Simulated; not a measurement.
# Cost against accuracy in the optics of SnS2 (model structure), part 2 of 2

How far do the settings move the optical read-outs of SnS2 (model structure)? The structure is a model built here, which may or may not match a known phase.

DFT, PBE, plane-wave PAW, default files, scalar-relativistic, independent-particle optical response without local fields.

So far. Step 4 (Settings drawn wide): The static polarisability stays at 2.51 Å, the least direct gap stays at 1.70 eV, the onset stays at 1.70 eV and the strongest peak stays at 4.90 eV, at 2.1 times the base run's time. Step 6 (Spin-orbit coupling): The static polarisability hardly moves (2.514 to 2.516 Å), the least direct gap goes from 1.70 to 1.68 eV, the onset stays at 1.70 eV and the strongest peak goes from 4.90 to 4.88 eV, at 5.0 times the base run's time.

**7. Coarser mesh, 6×6×1**

The spectrum is a sum over the zone, so the mesh is the first thing to converge.

This step: DFT, PBE, plane-wave PAW, default files, scalar-relativistic, independent-particle optical response without local fields.

Contents of input.yaml:

```yaml
crystal:
  lattice:
    - [3.7864411339, 0.0, 0.0]
    - [0.0, 3.7864411339, 0.0]
    - [0.0, 0.0, 18.08]
  atoms:
    - { symbol: Sn, position: [0.0, 0.5, 0.5] }
    - { symbol: S, position: [0.0, 0.0, 0.5851019182] }
    - { symbol: S, position: [0.5, 0.5, 0.4148980818] }
kpoints:
  mp_grid: { grid: [7, 7, 1] }
scf:
  occupations: { method: fixed }
hamiltonian:
  xc: pbe
  pseudopotentials: { kind: paw }
output:
  optics:
    e_range: [0, 12]
    de: 0.05
    sigma: 0.1
    nscf_kmesh: { grid: [6, 6, 1] }
    bands: { spectra_wanted_up_to: 12 }
```

On the command line:

```console
$ dft run input.yaml --threads 4 --pin off --max-ram 8192MiB --backend cpu --events-out ev --progress --plain --runs-dir out
```

Numbers of over 12 decimals in the logs are rounded to 6 here.

The program printed:

```text
[...]
Crystal: 3 atoms, lattice volume = 259.215 Å³
Basis set: ecut = 420 eV, 5021 PW (Γ)
Bands: 17, of which v1, the nominal top of the filled ones, is band 13 counted from 1 (12 counted from 0)
[...]
k-points: 10 of 49
[...]
SCF 1 converged in 9 iterations: F = -7829.227720 eV  dr2 = 7.07e-13
[...]
SCF converged after 9 iterations
Free energy (F): -7829.227720 eV
[...]
Fermi energy:    -2.719062 eV
[...]
(head of the table of spectra)
# eps_inf(xx yy zz) = 2.747395 2.747395 2.632143
# eps_inf_bands = all
# eps_inf_summed_bands(xx yy zz) = 2.720478 2.720478 2.605869
# eps_inf_completed(xx yy zz) = 2.747395 2.747395 2.632143
# k_sum = mesh_cells
# eps2_relative_error = 0.0019
# eps_inf_relative_error = 0.0040
# f_sum_n_eff(xx yy zz) = 15.154614 15.154614 15.283851 of n_electrons = 26.000000
# f_sum_n_eff_momentum_only(xx yy zz) = 16.649818 16.649818 16.828166
# n_bands = 47
# n_bands_set_by = photon_energy
# valid_up_to_ev = 16.637714
# evaluated_top_ev = 40.100000
# all_electron_strengths = true
# band_completion = completed
# lanczos_steps = 9
# wanted_up_to_ev = 12.000000
# change_inside_cells = 0.0016 (estimated)
```

Elapsed: 4.8 s, on 4 threads of Intel Xeon 6975P-C (Granite Rapids), shared host; peak memory 0.94 GiB; 17 s of CPU time.

Numbers from this step:

```
static polarisability along x                         : 2.514 Å
onset (0.5 % absorbance, or the direct gap if higher) : 1.701 eV
strongest absorbance peak                             : 4.901 eV
peak absorbance                                       : 17.84 %
least direct gap on the mesh                          : 1.695 eV
bands summed                                          : 47
spectra valid up to                                   : 16.64 eV
program's estimate of the k-sum error in Im epsilon   : 0.19 %
electrons in the f-sum                                : 15.15
```

The absorbance of the free sheet has structure finer than the step of the table below, so its rows give means over 0.25 eV, whole bins alone (the curve runs from 0 to 12 eV). Peaks (eV: height): base run 4.050: 16.1, 4.900: 17.8, 5.600: 12.5, 6.600: 14.0, 7.950: 14.5, 9.150: 11.8, 10.900: 10.5; coarser mesh, 6×6×1 4.050: 16.1, 4.900: 17.8, 5.600: 12.5, 6.600: 14.0, 7.950: 14.5, 9.150: 11.8, 10.900: 10.5.

The runs together. Absorbance of the free sheet against photon energy; means over each step:

| photon energy (eV) | base run (%) | coarser mesh, 6×6×1 (%) |
| --- | --- | --- |
| 1.25 | 0 | 0 |
| 1.50 | 0.0277 | 0.0275 |
| 1.75 | 0.741 | 0.740 |
| 2.00 | 1.52 | 1.52 |
| 2.25 | 0.726 | 0.727 |
| 2.50 | 0.374 | 0.375 |
| 2.75 | 0.334 | 0.335 |
| 3.00 | 0.644 | 0.645 |
| 3.25 | 1.05 | 1.05 |
| 3.50 | 1.07 | 1.07 |
| 3.75 | 5.28 | 5.27 |
| 4.00 | 14.4 | 14.4 |
| 4.25 | 10.4 | 10.4 |
| 4.50 | 6.18 | 6.18 |
| 4.75 | 11.9 | 11.9 |
| 5.00 | 14.4 | 14.4 |
| 5.25 | 9.73 | 9.73 |
| 5.50 | 12.1 | 12.1 |
| 5.75 | 9.29 | 9.29 |
| 6.00 | 5.04 | 5.04 |
| 6.25 | 6.87 | 6.87 |
| 6.50 | 12.4 | 12.4 |
| 6.75 | 10.9 | 10.9 |
| 7.00 | 10.0 | 10.0 |
| 7.25 | 10.1 | 10.1 |
| 7.50 | 11.4 | 11.3 |
| 7.75 | 11.7 | 11.7 |
| 8.00 | 13.7 | 13.7 |
| 8.25 | 11.8 | 11.8 |
| 8.50 | 8.42 | 8.42 |
| 8.75 | 7.64 | 7.65 |
| 9.00 | 9.27 | 9.29 |
| 9.25 | 10.9 | 10.9 |
| 9.50 | 7.38 | 7.39 |
| 9.75 | 6.47 | 6.47 |
| 10.00 | 5.91 | 5.91 |
| 10.25 | 5.67 | 5.67 |
| 10.50 | 6.51 | 6.51 |
| 10.75 | 9.09 | 9.08 |
| 11.00 | 9.62 | 9.62 |
| 11.25 | 7.72 | 7.71 |
| 11.50 | 5.94 | 5.94 |
| 11.75 | 4.76 | 4.76 |

The static polarisability stays at 2.51 Å, the least direct gap stays at 1.70 eV, the onset stays at 1.70 eV and the strongest peak stays at 4.90 eV, in 36 % of the base run's time.

**8. Scissors of 0.5 eV**

A scissors shift moves all empty bands up rigidly, as a cheap stand-in for the quasiparticle correction.

input.yaml: that of step 7 with these lines changed.

```diff
@@ -21,3 +21,4 @@
     sigma: 0.1
-    nscf_kmesh: { grid: [6, 6, 1] }
+    scissors: 0.5
+    nscf_kmesh: { grid: [12, 12, 1] }
     bands: { spectra_wanted_up_to: 12 }
```

The program printed:

```text
[...]
Crystal: 3 atoms, lattice volume = 259.215 Å³
Basis set: ecut = 420 eV, 5021 PW (Γ)
Bands: 17, of which v1, the nominal top of the filled ones, is band 13 counted from 1 (12 counted from 0)
[...]
k-points: 10 of 49
[...]
SCF 1 converged in 9 iterations: F = -7829.227720 eV  dr2 = 7.07e-13
[...]
SCF converged after 9 iterations
Free energy (F): -7829.227720 eV
[...]
Fermi energy:    -2.719062 eV
[...]
(head of the table of spectra)
# eps_inf(xx yy zz) = 2.588067 2.588067 2.502506
# eps_inf_bands = all
# eps_inf_summed_bands(xx yy zz) = 2.559232 2.559232 2.474854
# eps_inf_completed(xx yy zz) = 2.588067 2.588067 2.502506
# k_sum = mesh_cells
# eps2_relative_error = 0.0007
# eps_inf_relative_error = 0.0040
# f_sum_n_eff(xx yy zz) = 14.921327 14.921327 15.082831 of n_electrons = 26.000000
# f_sum_n_eff_momentum_only(xx yy zz) = 16.388585 16.388585 16.635631
# n_bands = 44
# n_bands_set_by = photon_energy
# valid_up_to_ev = 16.062962
# evaluated_top_ev = 39.750000
# all_electron_strengths = true
# band_completion = completed
# lanczos_steps = 9
# wanted_up_to_ev = 12.000000
# change_inside_cells = 0.0008 (estimated)
```

The job ended after 10 s (4 threads; peak memory 0.97 GiB).

Numbers from this step:

```
static polarisability along x                         : 2.285 Å
onset (0.5 % absorbance, or the direct gap if higher) : 2.195 eV
strongest absorbance peak                             : 5.400 eV
peak absorbance                                       : 19.26 %
least direct gap on the mesh                          : 2.195 eV
bands summed                                          : 44
spectra valid up to                                   : 16.06 eV
program's estimate of the k-sum error in Im epsilon   : 0.07 %
electrons in the f-sum                                : 14.92
```

The absorbance of the free sheet has structure finer than the step of the table below, so its rows give means over 0.25 eV, whole bins alone (the curve runs from 0 to 12 eV). Peaks (eV: height): base run 4.050: 16.1, 4.900: 17.8, 5.600: 12.5, 6.600: 14.0, 7.950: 14.5, 9.150: 11.8, 10.900: 10.5; scissors of 0.5 eV 4.550: 17.7, 5.400: 19.3, 6.100: 13.5, 7.100: 14.9, 8.450: 15.2, 9.650: 12.4, 11.400: 10.9.

The runs together. Absorbance of the free sheet against photon energy; means over each step:

| photon energy (eV) | base run (%) | scissors of 0.5 eV (%) |
| --- | --- | --- |
| 1.25 | 0 | 0 |
| 1.50 | 0.0277 | 0 |
| 1.75 | 0.741 | 0 |
| 2.00 | 1.52 | 0.0362 |
| 2.25 | 0.726 | 0.946 |
| 2.50 | 0.374 | 1.89 |
| 2.75 | 0.334 | 0.887 |
| 3.00 | 0.644 | 0.449 |
| 3.25 | 1.05 | 0.395 |
| 3.50 | 1.07 | 0.750 |
| 3.75 | 5.28 | 1.21 |
| 4.00 | 14.4 | 1.22 |
| 4.25 | 10.4 | 5.91 |
| 4.50 | 6.18 | 15.9 |
| 4.75 | 11.9 | 11.5 |
| 5.00 | 14.4 | 6.82 |
| 5.25 | 9.73 | 13.0 |
| 5.50 | 12.1 | 15.6 |
| 5.75 | 9.29 | 10.6 |
| 6.00 | 5.04 | 13.0 |
| 6.25 | 6.87 | 10.0 |
| 6.50 | 12.4 | 5.43 |
| 6.75 | 10.9 | 7.37 |
| 7.00 | 10.0 | 13.2 |
| 7.25 | 10.1 | 11.6 |
| 7.50 | 11.4 | 10.7 |
| 7.75 | 11.7 | 10.8 |
| 8.00 | 13.7 | 12.0 |
| 8.25 | 11.8 | 12.3 |
| 8.50 | 8.42 | 14.4 |
| 8.75 | 7.64 | 12.4 |
| 9.00 | 9.27 | 8.87 |
| 9.25 | 10.9 | 8.04 |
| 9.50 | 7.38 | 9.73 |
| 9.75 | 6.47 | 11.4 |
| 10.00 | 5.91 | 7.74 |
| 10.25 | 5.67 | 6.78 |
| 10.50 | 6.51 | 6.19 |
| 10.75 | 9.09 | 5.93 |
| 11.00 | 9.62 | 6.80 |
| 11.25 | 7.72 | 9.47 |
| 11.50 | 5.94 | 10.0 |
| 11.75 | 4.76 | 8.03 |

The static polarisability goes from 2.51 to 2.28 Å, the least direct gap goes from 1.70 to 2.20 eV, the onset goes from 1.70 to 2.20 eV and the strongest peak goes from 4.90 to 5.40 eV, in 77 % of the base run's time.

**9. Cost and result**

Missteps, static runs and runs along another axis are left out of this table.

Times are for 4 threads of Intel Xeon 6975P-C (Granite Rapids), shared host. Results by setting:

| no. | run | least direct gap on the mesh (eV) | onset (0.5 % absorbance, or the direct gap if higher) (eV) | static polarisability along x (Å) | strongest absorbance peak (eV) | time | memory (GiB) |
| --- | --- | --- | --- | --- | --- | --- | --- |
| 1 | spectrum | 1.695 | 1.700 | 2.514 | 4.900 | 13 s | 0.99 |
| 2 | settings drawn wide | 1.695 | 1.700 | 2.515 | 4.900 | 28 s | 1.6 |
| 3 | spin-orbit coupling | 1.679 | 1.703 | 2.516 | 4.881 | 66 s | 2.3 |
| 4 | coarser mesh, 6×6×1 | 1.695 | 1.701 | 2.514 | 4.901 | 4.8 s | 0.94 |
| 5 | scissors of 0.5 eV | 2.195 | 2.195 | 2.285 | 5.400 | 10 s | 0.97 |

**10. Summary of results**

* static polarisability along x: 2.51 Å
* onset (0.5 % absorbance, or the direct gap if higher): 1.70 eV
* strongest absorbance peak: 4.90 eV
* peak absorbance: 17.8 %

**Reading.** The static polarisability, missteps apart, moves most in “scissors of 0.5 eV” (-9 %). It changes by under 1 % in “spin-orbit coupling”, “coarser mesh, 6×6×1” and “settings drawn wide”. In the base run the highest peak of the absorbance is 17.8 % of normally incident light, at 4.90 eV (E ∥ x, up to 12 eV). Across the runs of step 9 the least direct gap on the mesh runs from 1.68 eV (spin-orbit coupling) to 2.20 eV (scissors of 0.5 eV), while the wall time spans a factor of 14. Excitons and phonon-assisted transitions are missing, and so are local fields; PBE gaps are as a rule too small, which pulls the onset down and the polarisability up. In the base run ε includes the program's bounded estimate of what the bands above those summed add. Spin-orbit coupling is left out of the base run although heavy atoms are present. In the base run the cell is 18.1 Å high, and the in-plane polarisability is (ε − 1) times that height over 4π; a run in another cell uses its own height.

[Logs are printed without paths, hosts, clocks, repeated set-up lines and the standing remarks that a program may print on its own settings, such as how far it seeks lower states.]

[Hosts, paths, dates, database ids (printed as entryN), source tags and the programs' standing remarks are cut or masked in the printed files.]
